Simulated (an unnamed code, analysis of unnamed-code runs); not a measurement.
# Vibrations at H_i in MgB2C2 (Pnnm)

Which modes are local to H_i in MgB2C2 (Pnnm), and how do they shift with mass?

Method: plane-wave PAW DFT, PBEsol; finite-displacement force constants among the atoms nearest to a defect, the others at rest; PAW set soft_1, in the unnamed code.

### Step 1. Set-up

The cell holds 61 atoms: 12 Mg, 24 B, 24 C and 1 H. Its edges and angles: a = 8.528 Å, b = 8.528 Å, c = 8.298 Å, α = 90.0°, β = 90.0°, γ = 65.6°. It derives from MgB2C2 (space group Pnnm). Nearest the centre at fractional (0.369, 0.816, 0.500): C34 at 0.97 Å, H61 at 1.12 Å, B49 at 1.49 Å, B29 at 1.49 Å, C59 at 2.03 Å, C39 at 2.03 Å, B27 at 2.16 Å, Mg22 at 2.32 Å.

The cell's shortest repeat is 8.3 Å.

### Step 2. Vibrational modes, charge 0, moment 1

Forces under small displacements give the force constants. A mode that lives on the defect needs only the atoms around it, at up to six displacements each.

The 6 atoms nearest to the defect's light atom are displaced in turn, the others stay at rest.

phon.q0_M1/input.yaml

```yaml
crystal:
  lattice:
    - [4.61713647, 7.17054466, 0.0]
    - [-4.61713647, 7.17054466, 0.0]
    - [0.0, 0.0, 8.29776874]
  atoms:
    - { symbol: Mg, position: [0.00073112931, 0.50155718829, 0.16510721165] }
    - { symbol: Mg, position: [0.50039858031, 0.00474357674, 0.16421363415] }
    - { symbol: Mg, position: [-0.0008526916, 0.00294149865, -0.00023574847] }
    - { symbol: Mg, position: [0.49666879626, 0.50418393616, -0.00024499052] }
    - { symbol: B, position: [0.30940550446, 0.42203177414, 0.16619143816] }
    - { symbol: B, position: [0.80920078048, 0.9210925788, 0.1658316119] }
    - { symbol: B, position: [0.19050877067, 0.08407675289, 0.16555004177] }
    - { symbol: B, position: [0.68954784354, 0.5823235631, 0.16567512017] }
    - { symbol: B, position: [0.41881352092, 0.81283907937, -0.00026301107] }
    - { symbol: B, position: [0.91838208673, 0.31039622814, -0.00024891503] }
    - { symbol: B, position: [0.08091406328, 0.69418383814, -0.00025609988] }
    - { symbol: B, position: [0.58245876023, 0.19382062458, -0.000238828] }
    - { symbol: C, position: [-0.00247421714, 0.22385030288, 0.16624419693] }
    - { symbol: C, position: [0.49692043086, 0.72413789392, 0.16604486256] }
    - { symbol: C, position: [0.5030516385, 0.28057876697, 0.1658654728] }
    - { symbol: C, position: [1.00288988991, 0.78149381969, 0.16607698276] }
    - { symbol: C, position: [0.2212160449, 0.49883732266, -0.00025862901] }
    - { symbol: C, position: [0.72134796858, -0.00122438733, -0.00024955656] }
    - { symbol: C, position: [0.27877090302, 1.00579785166, -0.00025443901] }
    - { symbol: C, position: [0.77741676458, 0.5050156136, -0.0002550557] }
    - { symbol: Mg, position: [-0.0035129324, 0.50751485443, 0.49975712441] }
    - { symbol: Mg, position: [0.49713763305, 0.00871633514, 0.49976283241] }
    - { symbol: Mg, position: [-0.00342308377, 0.00353129706, 0.33333010698] }
    - { symbol: Mg, position: [0.51128030655, 0.48811581398, 0.32902850378] }
    - { symbol: B, position: [0.30855647104, 0.42100643427, 0.49975456332] }
    - { symbol: B, position: [0.8071169811, 0.91856845796, 0.49974346441] }
    - { symbol: B, position: [0.19137170633, 0.0847980701, 0.4997484173] }
    - { symbol: B, position: [0.68824234404, 0.57844128672, 0.49975033193] }
    - { symbol: B, position: [0.41769505728, 0.81740917678, 0.3275598389] }
    - { symbol: B, position: [0.92045404314, 0.31183585996, 0.33322008926] }
    - { symbol: B, position: [0.08046467026, 0.69323561423, 0.33294044668] }
    - { symbol: B, position: [0.58074113511, 0.19053662403, 0.33296979071] }
    - { symbol: C, position: [-0.00025091516, 0.22483274355, 0.49974169572] }
    - { symbol: C, position: [0.48296711492, 0.72098156569, 0.49974440067] }
    - { symbol: C, position: [0.50335734221, 0.27898870182, 0.49974089282] }
    - { symbol: C, position: [1.00387289998, 0.78132856789, 0.49974250155] }
    - { symbol: C, position: [0.22186375569, 0.50006274252, 0.33341193169] }
    - { symbol: C, position: [0.72019508221, -0.00266755272, 0.33315276588] }
    - { symbol: C, position: [0.27963441309, 1.00689432021, 0.33247842651] }
    - { symbol: C, position: [0.7752825361, 0.50344188121, 0.33364575289] }
    - { symbol: Mg, position: [0.0007811501, 0.50151620101, 0.83435581793] }
    - { symbol: Mg, position: [0.50030708864, 0.00490330709, 0.83528875827] }
    - { symbol: Mg, position: [-0.00348024689, 0.00356402551, 0.66613636473] }
    - { symbol: Mg, position: [0.51178214148, 0.48767409783, 0.67044498298] }
    - { symbol: B, position: [0.30944028842, 0.42209009887, 0.83326099555] }
    - { symbol: B, position: [0.80921290898, 0.92109553684, 0.83365189966] }
    - { symbol: B, position: [0.19046116239, 0.0840596875, 0.8339468158] }
    - { symbol: B, position: [0.6895156822, 0.58233745298, 0.8338307475] }
    - { symbol: B, position: [0.41768135946, 0.8174439649, 0.67196116901] }
    - { symbol: B, position: [0.9204289617, 0.31180724683, 0.66626580502] }
    - { symbol: B, position: [0.08047837712, 0.69326605326, 0.66652615754] }
    - { symbol: B, position: [0.58074022272, 0.19050192577, 0.66649918471] }
    - { symbol: C, position: [-0.00248510618, 0.22383329417, 0.83323529254] }
    - { symbol: C, position: [0.4969163027, 0.72409474205, 0.83342605883] }
    - { symbol: C, position: [0.50302319188, 0.28055624324, 0.83362361349] }
    - { symbol: C, position: [1.00285755676, 0.78149603038, 0.8333976164] }
    - { symbol: C, position: [0.22189952432, 0.50007336064, 0.6660597631] }
    - { symbol: C, position: [0.72019364045, -0.00271051229, 0.66631680088] }
    - { symbol: C, position: [0.27961621648, 1.00690394443, 0.66701430366] }
    - { symbol: C, position: [0.77529773978, 0.50345663306, 0.6658297294] }
    - { symbol: H, position: [0.36594801993, 0.68560920857, 0.50027209618] }
  host:
    repeats: [1, 1, 3]
    atoms:
      - { symbol: Mg, position: [0.0, 0.5, 0.5] }
      - { symbol: Mg, position: [0.5, 0.0, 0.5] }
      # ... 18 more atoms of the perfect host
basis:
  ecutwfc: 420
  xc_grid: 2
hamiltonian:
  xc: pbesol
  pseudopotentials: { kind: paw, paw: { folder: soft_1 }, xc_functional: pbe }
kpoints:
  mp_grid: { grid: [1, 1, 1] }
magnetization:
  spin_polarized: true
  initial_magnetization: 1
  spin_locking: { lock_magnetization: hard }
scf:
  occupations: { method: fermi_dirac, width: 0.01 }
  max_iter: 100
output: {}
checkpoint:
  read: "../q0_M1.relax_smeared.run"
  write: "../phon.q0_M1.run"
  compress: false
  write_wavefunctions: false
  write_every: 100000
phonons:
  supercell: [1, 1, 1]
  displaced_sites: [23, 28, 33, 43, 48, 60]
```

Command:

```sh
$ dft run input.yaml --threads 4 --pin off --max-ram 7536MiB --backend cpu --events-out ev --progress --plain --runs-dir out
```

Numbers of over 12 decimals in the logs are rounded to 6 here.

Output:

```text
[... repeated set-up lines and file paths are left out, and long positions are rounded to six places ...]
Engine: dft, aarch64-unknown-linux-gnu
Pseudopotentials: kind: paw
Pseudopotential: Mg, paw, valence charge 10, recommended cutoff 420 eV (normal), soft_1/Mg.paw
Pseudopotential: B, paw, valence charge 3, recommended cutoff 420 eV (normal), soft_1/B.paw
Pseudopotential: C, paw, valence charge 4, recommended cutoff 420 eV (normal), soft_1/C.paw
Pseudopotential: H, paw, valence charge 1, recommended cutoff 420 eV (normal), soft_1/H.paw
Functional definition: PBEsol
  exchange = pbesol_x
  correlation = pbesol_c
Crystal: 61 atoms, lattice volume = 549.435 Å³
Basis set: ecut = 420 eV, 10723 PW (Γ), exchange–correlation on 120×120×120 points (8 copies of the dense FFT grid, shifted against one another)
Bands: 206, of which v1, the nominal top of the filled ones, is band 145 counted from 1 (144 counted from 0)
Symmetry: 1 space group operations
k-points: 1
Non-local potential: Mg, projectors of the file, l = 0: 3, l = 1: 2, l = 2: 1
Non-local potential: B, projectors of the file, l = 0: 2, l = 1: 2, l = 2: 1
Non-local potential: C, projectors of the file, l = 0: 2, l = 1: 2, l = 2: 1
Non-local potential: H, projectors of the file, l = 0: 2, l = 1: 1
PAW form: soft (Blöchl's): semilocal exchange-correlation on the pseudo side does not see the compensation charge
PAW frozen core: Mg, regenerated for the run's functional, and the local potential with it (the file was generated under x = pbe(κ = 0.804, μ = 0.219515), c = pbe(β = 0.066725))
PAW frozen core: B, regenerated for the run's functional, and the local potential with it (the file was generated under x = pbe(κ = 0.804, μ = 0.219515), c = pbe(β = 0.066725))
PAW frozen core: C, regenerated for the run's functional, and the local potential with it (the file was generated under x = pbe(κ = 0.804, μ = 0.219515), c = pbe(β = 0.066725))
PAW one-centre angular grid: Mg, 110 points (default); XC on 64 Gauss nodes
PAW one-centre angular grid: B, 110 points (default); XC on 64 Gauss nodes
PAW one-centre angular grid: C, 110 points (default); XC on 64 Gauss nodes
PAW one-centre angular grid: H, 110 points (default); XC on 64 Gauss nodes
Initial density: read from a saved state, or passed on in memory by an earlier SCF of this step, an earlier step, the calling program or the single point that the run made first
Stability of the state it starts from, as read at its close in the collinear treatment: not read negative (Ritz values of 1 − χ₀K, real part plus size of imaginary part, from 1.0 to 1.7, by its mixing steps under no symmetry); [...]
Starting moments: Σ|m| = 1 μB on 61 of 61 sites; this step starts from the density that it was given
Initial wavefunctions: those read from a saved state, or passed on in memory by an earlier step or the calling program
Functional: x = pbesol(κ = 0.804, μ = 0.123457), c = pbesol(β = 0.046)
iter 1 solved again at ethr=1.00e-12 eV; its pass at ethr=3.10e-3 eV (dr2=6.36e-10 eV) is discarded
SCF iter   1: F=—  HF=-32552.438269 eV  |F-HF|=—  |Δ(HF+E_count)|=         —  Δρ=1.67e-7 (↑1.67e-7 ↓1.54e-7)  dr2=6.34e-10  dr2_m=2.58e-11  M=1.000 μB ∫|m|=1.248 μB  β_m=0.30  ethr=1.00e-12  ⟨swp⟩=2.0  Hψ=1334  notcnv=0
preconditioner: auto → Resta (q_TF=auto, 2.451 Å⁻¹)  ε∞=4.2  [insulator: Δε(μ)=0.211 eV  Ē_g=12.217 eV  σ=0.010 eV  W_gap=1.00  n_scr=148 (ndim 8)  ℏωp=22.0 eV  f_vac=0.000  D(μ)=0.01/eV (n_scr^D=0)  ε∞_Penn≈4.2]
spin=Collinear: Resta preconditioning applied to the charge; magnetization (m = ρ↑ − ρ↓) channel mixes plain (no charge-response kernel on spin).
SCF iter   2: F=—  HF=-32552.438269 eV  |F-HF|=—  |Δ(HF+E_count)|=  4.73e-11  Δρ=1.24e-7 (↑1.24e-7 ↓1.12e-7)  dr2=3.33e-10  dr2_m=1.63e-11  M=1.000 μB ∫|m|=1.248 μB  β_m=0.65  ethr=1.00e-12  ⟨swp⟩=1.0  Hψ=412  notcnv=0
[...]
SCF 33 converged in 4 iterations: F = -32552.438255 eV  dr2 = 1.58e-12
[...]
SCF 34 converged in 7 iterations: F = -32552.438239 eV  dr2 = 4.95e-12
[...]
SCF 35 converged in 4 iterations: F = -32552.438233 eV  dr2 = 1.95e-12
[...]
SCF 36 converged in 7 iterations: F = -32552.438232 eV  dr2 = 4.64e-12
[...]
SCF 37 converged in 4 iterations: F = -32552.438237 eV  dr2 = 1.52e-12
SCF converged after 3 iterations
Stability checked in part: among states of this total moment the steps that led to this state did not find it unstable. No probe was made; neither looks for a lower state of another moment (fixed_total_moment; see scf.lower_state_search)
Magnetization: 1.0000 μB (145.0000 up, 144.0000 down)
Absolute magnetization: 1.2476 μB (∫|ρ↑−ρ↓|, with the PAW one-centre terms)
Spin contamination: 0.0029 ħ² per cell (⟨S²⟩ above its minimum at these occupations)
Per-site moments (μB) at R_I (Å): [(0.0018933, 0.957069), (0.000995219, 0.952899), (0.0029964, 0.960553), [... 58 left out ...]
Free energy (F): -32552.438269 eV
Harris-Foulkes:  -32552.438269 eV  (|F-HF|=7.28e-12)
Internal energy: -32552.438263 eV  (E = F + TS)
E sigma→0 (E₀):  -32552.438266 eV
Entropy (-TS):   -0.000006 eV (-0.000 meV/atom)
Fermi energy:    9.340099 (↑ 9.341029, ↓ 8.802219) eV
--- Per-component energies (eV) ---
  E_band       = -3647.405651
  E_kinetic    = 4176.027141
  E_local      = -23451.342281  (includes V_loc(G=0)·N_el)
  E_nonlocal   = 3095.899881
  E_hartree    = 8014.946983
  E_xc         = -2247.184842
  E_vxc        = -2757.087157  (∫ρ·V_xc dr)
  E_paw        = -7576.705389  (= ΣΔE_a)
  E_vpaw       = -740.795274  (= ΣTr[D̂ρ^β])
  E_aug_tail   = -0.001948  (compensation charges beyond the density's cutoff)
  E_ewald      = -14565.643630
  E_core_change = 1.565821  (= ΣΔE_core)
  E_smearing   = -0.000006  (= −TS)
  E_closure    = 0.000000  (closes the sum)
  Σ components = -32552.438269   (vs F -32552.438269, Δ=0.00e0)
--- Forces (eV/Å), atoms counted from 1 ---
  atom   1  Mg    -0.00083157    -0.00118888     0.00011464
  atom   2  Mg     0.00107576    -0.00054371     0.00039458
  [... 19 atoms left out ...]
  atom  22  Mg    -0.00486259    -0.00214589    -0.00080603
  [... 1 atom left out ...]
  atom  24  Mg     0.00745246     0.00116729     0.00132304
  [... 2 atoms left out ...]
  atom  27  B      0.00327894     0.00095773    -0.00013776
  atom  28  B     -0.00180277    -0.00092877    -0.00109169
  atom  29  B      0.00008360     0.00576742     0.00464415
  [... 4 atoms left out ...]
  atom  34  C      0.00412076    -0.00221252     0.00390250
  [... 4 atoms left out ...]
  atom  39  C     -0.00239646    -0.00261210    -0.00221779
  [... 9 atoms left out ...]
  atom  49  B      0.00475481     0.00694542    -0.00812676
  [... 9 atoms left out ...]
  atom  59  C     -0.00383067    -0.00214195     0.00325692
  [... 1 atom left out ...]
  atom  61  H     -0.00459015    -0.00091683    -0.00423347
  max |Σ_I F_I| component: 6.29e-7 eV/Å
--- Band table (eV) ---
  k-point 0 ↑: bands = ["-66.8764", "-66.8735", "-66.8275", "-66.7327", [... 198 left out ...] "16.9256", "16.9373", "16.9383", "17.1299"]
  k-point 0 ↓: bands = ["-66.8752", "-66.8724", "-66.8264", "-66.7325", [... 198 left out ...] "16.9419", "16.9604", "16.9754", "17.1532"]
--- Phonons: 36 displaced members + reference (amplitude 0.0025 Å, Σ member SCF iterations 212) ---
  symmetry images taken by strict's conditions (phonons.symmetry_images: auto; settled by no image being taken that strict refuses)
  force constants formed among 6 of 61 sites (Mg 23, B 28, C 33, Mg 43, B 48, H 60); the other 55 at rest. The modes move the named sites alone.
  the frequencies, the zero-point energy and the sums are of the block with the acoustic sum rule laid on its rows. Row sums over every site: 4.1e-4 eV/Å² at the most
  transpose residual: 2.1e-4 eV/Å²
  largest component of a force at the reference: 8.1e-3 eV/Å on a named site, 5.2e-3 eV/Å on a site at rest
  frequencies among the named sites at Γ of the cell (cm⁻¹): 188.81 219.47 308.92 334.70 340.39 353.13 381.37 538.97 613.90 631.91 675.62 798.28 870.74 922.35 924.80 1004.53 1016.48 2448.44
  unstable modes among the named sites: 0
  frequencies as built, with no sum rule (cm⁻¹): 188.81 219.47 308.92 334.71 340.39 353.13 381.37 538.97 613.90 631.91 675.62 798.28 870.74 922.35 924.80 1004.53 1016.48 2448.44
  zero-point energy: 0.779415 eV/cell   skipped modes (ω ≤ 0): 0
  not written: the harmonic force-constant file, the file of eigenvectors (these modes' are written with the force constants), the density of states and the dispersion, which are of every site
```

Wall time 2 min (4 threads of Arm Neoverse V2, shared host); peak memory 0.98 GiB; 7.8 min of CPU time.

The column dr2 measures how far the density is from self-consistency, as an energy; F and HF (Harris–Foulkes) agree once it is small.

Frequencies (cm⁻¹): 189, 219, 309, 335, 340, 353, 381, 539, 614, 632, 676, 798, 871, 922, 925, 1005, 1016, 2448.

The highest modes, neighbours within 0.3 cm⁻¹ together, with the atoms that hold the largest share of the mass-weighted motion:

```
mode (cm⁻¹)  modes    mostly on  share
       2448      1          H61   0.93
       1016      1  C34 and 2 B   0.98
       1005      1    2 B atoms   0.74
        925      1    2 B atoms   0.93
        922      1    2 B atoms   0.85
        871      1          H61   0.75
        798      1          H61   0.61
        676      1          C34   0.67
        632      1    2 B atoms   0.74
        614      1          C34   0.48
        539      1    2 B atoms   0.85
        381      1   2 Mg atoms   0.92
```

Displacements in the mode at 2448 cm⁻¹, the longest set to 1:

```
atom      x      y     z
 H61  -0.31  -0.95  0.00
 C34   0.03   0.07  0.00
```

The same force constants with one atom's mass changed (harmonic; one of equivalent atoms and modes; a selection: the three modes with most weight on each atom were tried, and rows pass where the shift fits the atom's share). 0.113 u is the muon, whose zero-point motion makes the harmonic value poor.

```
atom  mass (u)  new mass (u)  mode (cm⁻¹)  with the new mass (cm⁻¹)  old over new
 B49    10.810        10.013          925                       940         0.984
 B49    10.810        10.013          539                       547         0.985
 C34    12.011        13.003          676                       658         1.027
 C34    12.011        13.003          614                       602         1.020
 C34    12.011        13.003          335                       327         1.023
 C34    12.011        14.003          676                       641         1.054
 C34    12.011        14.003          614                       590         1.041
 C34    12.011        14.003          335                       320         1.047
 H61     1.008         0.113         2448                      7078         0.346
 H61     1.008         2.014         2448                      1793         1.365
 H61     1.008         2.014          871                       732         1.190
 H61     1.008         2.014          798                       677         1.180
 H61     1.008         3.016         2448                      1516         1.615
```

### Step 3. What came out

- atoms displaced: 6
- highest modes: 2448, 1016, 1005, 925 cm⁻¹
- highest mode lies on: H61, share 0.93

The highest mode among the displaced atoms lies at 2448 cm⁻¹, with a share of 0.93 on H61. More than 3 % above the host's highest zone-centre mode (1251 cm⁻¹, from a linear-response run of the host's unit cell, which may be at another functional or a lower cutoff, so it is good to some per cent) lie 2448 cm⁻¹ (H61). A mode above the host's spectrum can't spread into the crystal, and holding atoms can only lower the highest mode, so that one is local unless the host has higher modes off the zone centre. In the relaxed cell the nearest neighbours of H61 are C34 at 1.16 Å, B49 at 1.97 Å and B29 at 1.98 Å. Whether the electrons beyond those of H⁺ bind to the hydrogen or fill the cell's lowest conduction state wasn't tested here; in the second case these are the modes of H⁺ beside free electrons. Deuterium moves the 2448 cm⁻¹ mode to 1793 cm⁻¹, a ratio of 1.365 against √2 = 1.414 for a hydrogen on a fixed wall. These values are harmonic: anharmonicity lowers a free stretch of hydrogen by some per cent, and for hydrogen in a short hydrogen bond or a bridge it is much larger. Limits: harmonic modes at zero temperature, the far atoms held, one cell of 61 atoms sampled at the zone centre, and PBEsol's own bond lengths, which move frequencies by a few per cent.

[Logs are printed without paths, hosts, clocks, repeated set-up lines and the standing remarks that a program may print on its own settings, such as how far it seeks lower states.]

[Hosts, paths, dates, database ids (printed as entryN), source tags and the programs' standing remarks are cut or masked in the printed files.]

[For some hosts the program warned that the k-mesh of the response run may be too coarse for force constants and the static dielectric constant; such warnings are not shown here.]
